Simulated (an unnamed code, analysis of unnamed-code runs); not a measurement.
# V_Cl (0) in a 48-atom cell of AlClO (Pmmn)

Wanted: the geometry of V_Cl at charge 0 in AlClO (Pmmn), and the states that it brings. We take a cell of 48 host atoms with 1 Cl taken out.

Main program and level: unnamed code; plane-wave PAW DFT, PBEsol; relaxation and single points of a defect supercell.

## Step 1: The structure

The cell holds 47 atoms: 16 Al, 15 Cl and 16 O. Its edges and angles: a = 9.610 Å, b = 9.610 Å, c = 8.287 Å, α = 90.0°, β = 90.0°, γ = 81.6°. It derives from AlClO (space group Pmmn). Nearest the centre at fractional (0.500, 0.500, 0.698): Al14 at 2.30 Å, Al25 at 2.30 Å, O46 at 2.89 Å, Cl18 at 3.14 Å, Cl30 at 3.14 Å, O33 at 3.20 Å, O44 at 3.20 Å, O22 at 3.20 Å.

Structure file:

```xyz
47
Lattice="6.2777 7.2757 0.0000 -6.2777 7.2757 0.0000 0.0000 0.0000 8.2875" Properties=species:S:1:pos:R:3 pbc="T T T"
Al   -1.5694    3.6379    7.4646
Al    1.5694    3.6379    7.4646
Al    0.0000    1.8189    0.8229
Al    0.0000    5.4568    0.8229
Cl    0.0000    0.0000    5.7877
Cl    0.0000    3.6379    5.7877
Cl   -1.5694    1.8189    2.4998
Cl    1.5694    1.8189    2.4998
O    -1.5694    1.8189    7.8999
O     1.5694    1.8189    7.8999
O     0.0000    0.0000    0.3876
O     0.0000    3.6379    0.3876
Al   -4.7083    7.2757    7.4646
Al   -1.5694    7.2757    7.4646
Al   -3.1389    5.4568    0.8229
Al   -3.1389    9.0947    0.8229
Cl   -3.1389    3.6379    5.7877
Cl   -3.1389    7.2757    5.7877
Cl   -4.7083    5.4568    2.4998
Cl   -1.5694    5.4568    2.4998
O    -4.7083    5.4568    7.8999
O    -1.5694    5.4568    7.8999
O    -3.1389    3.6379    0.3876
O    -3.1389    7.2757    0.3876
Al    1.5694    7.2757    7.4646
Al    4.7083    7.2757    7.4646
Al    3.1389    5.4568    0.8229
Al    3.1389    9.0947    0.8229
Cl    3.1389    3.6379    5.7877
Cl    3.1389    7.2757    5.7877
Cl    1.5694    5.4568    2.4998
Cl    4.7083    5.4568    2.4998
O     1.5694    5.4568    7.8999
O     4.7083    5.4568    7.8999
O     3.1389    3.6379    0.3876
O     3.1389    7.2757    0.3876
Al   -1.5694   10.9136    7.4646
Al    1.5694   10.9136    7.4646
Al    0.0000    9.0947    0.8229
Al    0.0000   12.7325    0.8229
Cl    0.0000   10.9136    5.7877
Cl   -1.5694    9.0947    2.4998
Cl    1.5694    9.0947    2.4998
O    -1.5694    9.0947    7.8999
O     1.5694    9.0947    7.8999
O     0.0000    7.2757    0.3876
O     0.0000   10.9136    0.3876
```

Screening for the image-charge correction: ε∞ = (3.43, 2.94, 3.12), ε0 = (9.45, 5.08, 4.65), computed on the host (DFPT, PBEsol, on the LDA cell), and a cell off the functional's own equilibrium shifts the ionic part.

The cell's shortest repeat is 8.3 Å.

Spin is on, and the cell's moment is fixed at 1 μB.

## Step 2: Geometry, PBEsol

Random displacements of about 0.08 Å break the site symmetry at the start, so that the relaxation can reach a distorted minimum if there is one. Forces are taken at the zone centre alone. The electron count is odd, so at least one spin is unpaired; this run locks the moment at 1 μB.

Contents of q0_M1.relax_smeared/input.yaml:

```yaml
crystal:
  lattice:
    - [3.13885122, 3.63786706, 0.0]
    - [-3.13885122, 3.63786706, 0.0]
    - [0.0, 0.0, 8.28747699]
  atoms:
    - { symbol: Al, position: [0.25, 0.75, 0.90070797] }
    - { symbol: Al, position: [0.75, 0.25, 0.90070797] }
    - { symbol: Al, position: [0.25, 0.25, 0.09929203] }
    - { symbol: Al, position: [0.75, 0.75, 0.09929203] }
    - { symbol: Cl, position: [0.0, 0.0, 0.69836152] }
    - { symbol: Cl, position: [0.5, 0.5, 0.69836152] }
    - { symbol: Cl, position: [0.0, 0.5, 0.30163848] }
    - { symbol: Cl, position: [0.5, 0.0, 0.30163848] }
    - { symbol: O, position: [0.0, 0.5, 0.95323127] }
    - { symbol: O, position: [0.5, 0.0, 0.95323127] }
    - { symbol: O, position: [0.0, 0.0, 0.04676873] }
    - { symbol: O, position: [0.5, 0.5, 0.04676873] }
  supercell: [2, 2, 1]
  defects: [{ vacancy: 40 }]
basis:
  ecutwfc: 420
  xc_grid: 2
hamiltonian:
  xc: pbesol
kpoints:
  mp_grid: { grid: [1, 1, 1] }
magnetization:
  spin_polarized: true
  initial_magnetization: 1
  spin_locking: { lock_magnetization: hard }
scf:
  occupations: { method: fermi_dirac, width: 0.01 }
  max_iter: 80
output:
  forces: true
  charged_corrections: { epsilon: [3.43, 2.94, 3.12], static_epsilon: [9.45, 5.08, 4.65] }
relax:
  f_tol: 0.01
  max_steps: 80
  random_displacement: { amplitude: 0.08, seed: 8 }
checkpoint:
  write: "../q0_M1.relax_smeared.run"
  compress: false
  write_wavefunctions: true
  write_every: 100000
```

On the command line:

```console
$ dft run input.yaml --threads 4 --pin off --max-ram 7536MiB --backend cpu --events-out ev --progress --plain --runs-dir out
```

Numbers of over 12 decimals in the logs are rounded to 6 here.

The program printed:

```text
[... repeated set-up lines and file paths are left out, and long positions are rounded to six places ...]
Engine: dft, x86_64-unknown-linux-gnu
Pseudopotentials: kind: paw
Pseudopotential: Al, paw, valence charge 3, recommended cutoff 420 eV (normal), Al.paw
Pseudopotential: Cl, paw, valence charge 7, recommended cutoff 420 eV (normal), Cl.paw
Pseudopotential: O, paw, valence charge 6, recommended cutoff 420 eV (normal), O.paw
Functional definition: PBEsol
  exchange = pbesol_x
  correlation = pbesol_c
Crystal: 47 atoms, lattice volume = 757.059 Å³
Basis set: ecut = 420 eV, 14763 PW (Γ), exchange–correlation on 144×144×120 points (8 copies of the dense FFT grid, shifted against one another)
Bands: 172, of which v1, the nominal top of the filled ones, is band 125 counted from 1 (124 counted from 0)
Symmetry: 1 space group operations
k-points: 1
Non-local potential: Al, projectors of the file, l = 0: 2, l = 1: 2, l = 2: 1
Non-local potential: Cl, projectors of the file, l = 0: 2, l = 1: 2, l = 2: 2
Non-local potential: O, projectors of the file, l = 0: 2, l = 1: 2, l = 2: 1
PAW form: soft (Blöchl's): semilocal exchange-correlation on the pseudo side does not see the compensation charge
PAW frozen core: Al, regenerated for the run's functional, and the local potential with it (the file was generated under x = pbe(κ = 0.804, μ = 0.219515), c = pbe(β = 0.066725))
PAW frozen core: Cl, regenerated for the run's functional, and the local potential with it (the file was generated under x = pbe(κ = 0.804, μ = 0.219515), c = pbe(β = 0.066725))
PAW frozen core: O, regenerated for the run's functional, and the local potential with it (the file was generated under x = pbe(κ = 0.804, μ = 0.219515), c = pbe(β = 0.066725))
PAW one-centre angular grid: Al, 110 points (default); XC on 64 Gauss nodes
PAW one-centre angular grid: Cl, 110 points (default); XC on 64 Gauss nodes
PAW one-centre angular grid: O, 110 points (default); XC on 64 Gauss nodes
Initial density: superposition of atomic densities (chi_scale 0.1, normalization cell, long waves kept (reshape's long-wave potential 0.21 eV rms))
Starting moments: Σ|m| = 1 μB on 47 of 47 sites
Initial wavefunctions: pseudopotential atomic-orbital guess
Functional: x = pbesol(κ = 0.804, μ = 0.123457), c = pbesol(β = 0.046)
SCF iter   1: F=—  HF=-33361.618977 eV  |F-HF|=—  |Δ(HF+E_count)|=         —  Δρ=3.81e-2 (↑3.72e-2 ↓3.81e-2)  dr2=5.53e1  dr2_m=8.83e-2  M=1.000 μB ∫|m|=1.008 μB  β_m=0.30  ethr=3.10e-3  ⟨swp⟩=7.0  Hψ=1658  notcnv=0  defer=30
preconditioner: auto → Resta (q_TF=auto, 2.267 Å⁻¹)  ε∞=3.3  [insulator: Δε(μ)=2.223 eV  Ē_g=13.247 eV  σ=0.010 eV  W_gap=1.00  n_scr=148 (ndim 8)  ℏωp=19.9 eV  f_vac=0.088  D(μ)=0.00/eV (n_scr^D=0)  ε∞_Penn≈3.3]
spin=Collinear: Resta preconditioning applied to the charge; magnetization (m = ρ↑ − ρ↓) channel mixes plain (no charge-response kernel on spin).
SCF iter   2: F=—  HF=-33349.914385 eV  |F-HF|=—  |Δ(HF+E_count)|=    1.17e1  Δρ=1.76e-2 (↑1.69e-2 ↓1.76e-2)  dr2=1.26e1  dr2_m=4.86e-2  M=1.000 μB ∫|m|=1.012 μB  β_m=0.41  ethr=3.10e-3  ⟨swp⟩=3.0  Hψ=658  notcnv=0  defer=86
SCF iter   3: F=—  HF=-33346.806009 eV  |F-HF|=—  |Δ(HF+E_count)|=    3.11e0  Δρ=8.33e-3 (↑8.29e-3 ↓8.33e-3)  dr2=1.42e0  dr2_m=1.05e-2  M=1.000 μB ∫|m|=1.023 μB  β_m=0.62  ethr=3.10e-3  ⟨swp⟩=3.0  Hψ=590  notcnv=0  defer=86
SCF iter   4: F=—  HF=-33346.504353 eV  |F-HF|=—  |Δ(HF+E_count)|=   3.02e-1  Δρ=1.39e-3 (↑1.39e-3 ↓1.34e-3)  dr2=3.98e-2  dr2_m=1.45e-4  M=1.000 μB ∫|m|=1.034 μB  β_m=0.69  ethr=5.70e-4  ⟨swp⟩=3.0  Hψ=463  notcnv=0  defer=86
SCF iter   5: F=—  HF=-33346.514996 eV  |F-HF|=—  |Δ(HF+E_count)|=   1.06e-2  Δρ=4.22e-4 (↑4.11e-4 ↓4.22e-4)  dr2=4.20e-3  dr2_m=1.57e-5  M=1.000 μB ∫|m|=1.035 μB  β_m=0.72  ethr=1.60e-5  ⟨swp⟩=6.5  Hψ=679  notcnv=0  defer=82
SCF iter   6: F=—  HF=-33346.518032 eV  |F-HF|=—  |Δ(HF+E_count)|=   3.04e-3  Δρ=2.20e-4 (↑2.20e-4 ↓2.19e-4)  dr2=1.12e-3  dr2_m=4.17e-6  M=1.000 μB ∫|m|=1.035 μB  β_m=0.72  ethr=1.69e-6  ⟨swp⟩=3.0  Hψ=530  notcnv=0  defer=82
SCF iter   7: F=—  HF=-33346.519551 eV  |F-HF|=—  |Δ(HF+E_count)|=   1.52e-3  Δρ=5.59e-5 (↑5.59e-5 ↓5.51e-5)  dr2=1.17e-4  dr2_m=2.22e-7  M=1.000 μB ∫|m|=1.035 μB  β_m=0.76  ethr=4.51e-7  ⟨swp⟩=2.5  Hψ=599  notcnv=0  defer=82
SCF iter   8: F=—  HF=-33346.519708 eV  |F-HF|=—  |Δ(HF+E_count)|=   1.57e-4  Δρ=1.73e-5 (↑1.73e-5 ↓1.67e-5)  dr2=1.11e-5  dr2_m=2.60e-8  M=1.000 μB ∫|m|=1.034 μB  β_m=0.84  ethr=4.68e-8  ⟨swp⟩=2.5  Hψ=486  notcnv=0  defer=82
SCF iter   9: F=—  HF=-33346.519730 eV  |F-HF|=—  |Δ(HF+E_count)|=   2.18e-5  Δρ=1.40e-5 (↑1.39e-5 ↓1.40e-5)  dr2=4.58e-6  dr2_m=2.81e-9  M=1.000 μB ∫|m|=1.034 μB  β_m=0.70  ethr=1.00e-9  ⟨swp⟩=5.0  Hψ=1105  notcnv=0
SCF iter  10: F=-33346.519731 eV  HF=-33346.519730 eV  |F-HF|=3.96e-7  |Δ(HF+E_count)|=   2.42e-7  Δρ=2.83e-6 (↑2.81e-6 ↓2.83e-6)  dr2=2.33e-7  dr2_m=1.55e-9  M=1.000 μB ∫|m|=1.034 μB  ethr=1.00e-9  ⟨swp⟩=4.0  Hψ=1020  notcnv=0
SCF 1 converged in 10 iterations: F = -33346.519731 eV  dr2 = 2.33e-7
  greatest PAW one-centre occupation: 0.910 electrons in one spin orbital (limit 2), on the Cl atom at site 17 (counted from 0), in its partial waves of l = 0
relax step   1: F+E_penalty+E_count = -33346.51973078 eV  Δ(F+E_penalty+E_count) = +0.000e0 eV  max|allowed force component| = 3.205e0 eV/Å  Δτ_max = 0.0000 Å  (10 SCF iters, dr2 threshold 2.50e-6 eV, accepted)
[... the SCF cycles and remarks between the steps are left out from here to the last step ...]
relax step   2: F+E_penalty+E_count = -33348.03317911 eV  Δ(F+E_penalty+E_count) = -1.513e0 eV  max|allowed force component| = 1.832e0 eV/Å  Δτ_max = 0.1047 Å  (5 SCF iters, dr2 threshold 1.00e-4 eV, accepted)
relax step   3: F+E_penalty+E_count = -33348.66780356 eV  Δ(F+E_penalty+E_count) = -6.346e-1 eV  max|allowed force component| = 4.734e-1 eV/Å  Δτ_max = 0.1289 Å  (6 SCF iters, dr2 threshold 1.00e-4 eV, accepted)
relax step   4: F+E_penalty+E_count = -33348.72613858 eV  Δ(F+E_penalty+E_count) = -5.834e-2 eV  max|allowed force component| = 4.412e-2 eV/Å  Δτ_max = 0.0698 Å  (6 SCF iters, dr2 threshold 1.50e-5 eV, accepted)
relax step   5: F+E_penalty+E_count = -33348.72724972 eV  Δ(F+E_penalty+E_count) = -1.111e-3 eV  max|allowed force component| = 7.426e-3 eV/Å  Δτ_max = 0.0139 Å  (6 SCF iters, dr2 threshold 1.22e-7 eV, accepted)
iter 1 solved again at ethr=1.35e-11 eV; its pass at ethr=3.10e-3 eV (dr2=3.37e-8 eV) is discarded
SCF iter   1: F=—  HF=-33348.727250 eV  |F-HF|=—  |Δ(HF+E_count)|=         —  Δρ=1.01e-6 (↑9.39e-7 ↓1.01e-6)  dr2=3.37e-8  dr2_m=1.01e-10  M=1.000 μB ∫|m|=1.034 μB  β_m=0.30  ethr=1.35e-11  ⟨swp⟩=1.0  Hψ=956  notcnv=0  defer=85
SCF iter   2: F=-33348.727250 eV  HF=-33348.727250 eV  |F-HF|=1.03e-8  |Δ(HF+E_count)|=   3.05e-9  Δρ=5.62e-7 (↑5.40e-7 ↓5.62e-7)  dr2=1.53e-8  dr2_m=5.39e-11  M=1.000 μB ∫|m|=1.034 μB  ethr=1.35e-11  ⟨swp⟩=3.0  Hψ=722  notcnv=0
SCF 6 converged in 2 iterations: F = -33348.727250 eV  dr2 = 1.53e-8
relax step   6: F+E_penalty+E_count = -33348.72724973 eV  Δ(F+E_penalty+E_count) = -8.862e-9 eV  max|allowed force component| = 7.433e-3 eV/Å  Δτ_max = 0.0000 Å  (2 SCF iters, accepted)
NSCF: frozen V_eff on 1 k-points
the band table was solved once a step of the walk had ended and its energy, with any forces and stress, was formed, with the checks that follow a solve (1919 applications of the Hamiltonian). They found nothing against the state; [...]
SCF converged after 2 iterations
Magnetization: 1.0000 μB (125.0000 up, 124.0000 down)
Absolute magnetization: 1.0377 μB (∫|ρ↑−ρ↓|, with the PAW one-centre terms)
Spin contamination: 0.0018 ħ² per cell (⟨S²⟩ above its minimum at these occupations)
Per-site moments (μB) at R_I (Å): [(0.000325114, 0.771410), (0.000325227, 0.771400), (9.600111852093011e-5, 0.765807), [... 44 left out ...]
Free energy (F): -33348.727250 eV
Harris-Foulkes:  -33348.727250 eV  (|F-HF|=1.03e-8)
Internal energy: -33348.727250 eV  (E = F + TS)
E sigma→0 (E₀):  -33348.727250 eV
Fermi energy:    6.566360 (↑ 7.300538, ↓ 5.025464) eV
--- Per-component energies (eV) ---
  E_band       = -742.660246
  E_kinetic    = 5686.787383
  E_local      = -16304.513668  (includes V_loc(G=0)·N_el)
  E_nonlocal   = 1351.108644
  E_hartree    = 6471.597028
  E_xc         = -3415.473840
  E_vxc        = -3823.728350  (∫ρ·V_xc dr)
  E_paw        = -19345.927839  (= ΣΔE_a)
  E_vpaw       = -595.548073  (= ΣTr[D̂ρ^β])
  E_aug_tail   = 0.041205  (compensation charges beyond the density's cutoff)
  E_ewald      = -7794.393474
  E_core_change = 2.047313  (= ΣΔE_core)
  E_smearing   = -0.000000  (= −TS)
  E_closure    = 0.000000  (closes the sum)
  Σ components = -33348.727250   (vs F -33348.727250, Δ=0.00e0)
--- Forces (eV/Å), atoms counted from 1 ---
  atom   1  Al    -0.00069107     0.00152368    -0.00174115
  atom   2  Al     0.00058859     0.00194857    -0.00221976
  [... 3 atoms left out ...]
  atom   6  Cl     0.00038320     0.00045176     0.00100663
  [... 7 atoms left out ...]
  atom  14  Al     0.00120401     0.00004724    -0.00229543
  [... 3 atoms left out ...]
  atom  18  Cl     0.00101208     0.00007411    -0.00099793
  [... 3 atoms left out ...]
  atom  22  O      0.00052358    -0.00041217    -0.00275499
  [... 2 atoms left out ...]
  atom  25  Al     0.00013247     0.00015834    -0.00514842
  [... 4 atoms left out ...]
  atom  30  Cl    -0.00071131     0.00009065    -0.00128192
  [... 2 atoms left out ...]
  atom  33  O      0.00055733    -0.00127645    -0.00164035
  [... 10 atoms left out ...]
  atom  44  O     -0.00155674     0.00001935    -0.00353242
  atom  45  O      0.00177021     0.00148252    -0.00251631
  atom  46  O     -0.00120342    -0.00029085     0.00743213
  [... 1 atom left out ...]
  max |Σ_I F_I| component: 3.08e-5 eV/Å
--- Band table (eV) ---
  k-point 0 ↑: bands = ["-16.1721", "-15.4422", "-15.4332", "-15.4310", [... 164 left out ...] "12.9658", "12.9754", "13.1123", "13.1294"]
  k-point 0 ↓: bands = ["-16.1596", "-15.4371", "-15.4254", "-15.4056", [... 164 left out ...] "12.9765", "13.0419", "13.1647", "13.2293"]
--- Relaxed structure (6 steps of the walk, 6 accepted, 0 SCFs on fresh bases) ---
  F+E_penalty+E_count = -33348.72724973 eV   max|allowed force component| = 7.433e-3 eV/Å
  atoms:
    - { symbol: Al, position: [0.124727, 0.375343, 0.900170] }
    - { symbol: Al, position: [0.374572, 0.125488, 0.900173] }
    [... 3 atoms left out ...]
    - { symbol: Cl, position: [0.252618, 0.253389, 0.697334] }
    [... 7 atoms left out ...]
    - { symbol: Al, position: [0.380003, 0.620349, 0.904320] }
    [... 3 atoms left out ...]
    - { symbol: Cl, position: [0.259324, 0.741022, 0.696172] }
    [... 3 atoms left out ...]
    - { symbol: O, position: [0.251056, 0.498273, 0.955282] }
    [... 2 atoms left out ...]
    - { symbol: Al, position: [0.619588, 0.380764, 0.904397] }
    [... 4 atoms left out ...]
    - { symbol: Cl, position: [0.740235, 0.260113, 0.696208] }
    [... 2 atoms left out ...]
    - { symbol: O, position: [0.497501, 0.251822, 0.955272] }
    [... 10 atoms left out ...]
    - { symbol: O, position: [0.502095, 0.749278, 0.955297] }
    - { symbol: O, position: [0.748517, 0.502859, 0.955294] }
    - { symbol: O, position: [0.499800, 0.500541, 0.057498] }
    [... 1 atom left out ...]
```

It took 16 s on 4 threads of Intel Xeon 6975P-C (Granite Rapids), shared host; peak memory 1.2 GiB; 61 s of CPU time.

The steps of the relaxation:

| step | energy less that of the first step (eV) | largest force component (eV/Å) |
| --- | --- | --- |
| 1 | 0.0000 | 3.2049 |
| 2 | -1.5134 | 1.8316 |
| 3 | -2.1481 | 0.4734 |
| 4 | -2.2064 | 0.0441 |
| 5 | -2.2075 | 0.0074 |
| 6 | -2.2075 | 0.0074 |

The atoms that moved most (Å, from the sites as typed, ahead of the random displacement, the mean shift of all atoms taken out):

| atom | dx | dy | dz | length |
| --- | --- | --- | --- | --- |
| Cl30 | -0.120 | 0.000 | -0.015 | 0.121 |
| Cl18 | 0.120 | 0.000 | -0.015 | 0.121 |
| O46 | 0.000 | 0.000 | 0.092 | 0.092 |
| Al25 | -0.065 | 0.000 | 0.033 | 0.073 |
| Al14 | 0.065 | 0.000 | 0.033 | 0.073 |
| Al39 | 0.000 | 0.027 | 0.034 | 0.043 |
| Al4 | 0.000 | -0.027 | 0.034 | 0.043 |
| Al26 | -0.029 | 0.000 | -0.030 | 0.042 |

The largest force component ends at 0.0074 eV/Å, within the tolerance of 0.01 eV/Å. The energy fell by 2.21 eV, counted from the randomly displaced start.

Neighbours of the ideal centre at the end:

| atom | distance (Å) |
| --- | --- |
| Al25 | 2.272 |
| Al14 | 2.278 |
| O46 | 2.976 |
| Cl30 | 3.014 |
| Cl18 | 3.024 |
| O33 | 3.200 |
| O45 | 3.203 |
| O22 | 3.204 |
| O44 | 3.207 |

(Part 1 of 2 ends here.)

[Logs are printed without paths, hosts, clocks, repeated set-up lines and the standing remarks that a program may print on its own settings, such as how far it seeks lower states.]

[Hosts, paths, dates, database ids (printed as entryN), source tags and the programs' standing remarks are cut or masked in the printed files.]

[A defect's name tells the site on which it was built; relaxed atoms can leave that site.]

[For some hosts the program warned that the k-mesh of the response run may be too coarse for force constants and the static dielectric constant; such warnings are not shown here.]
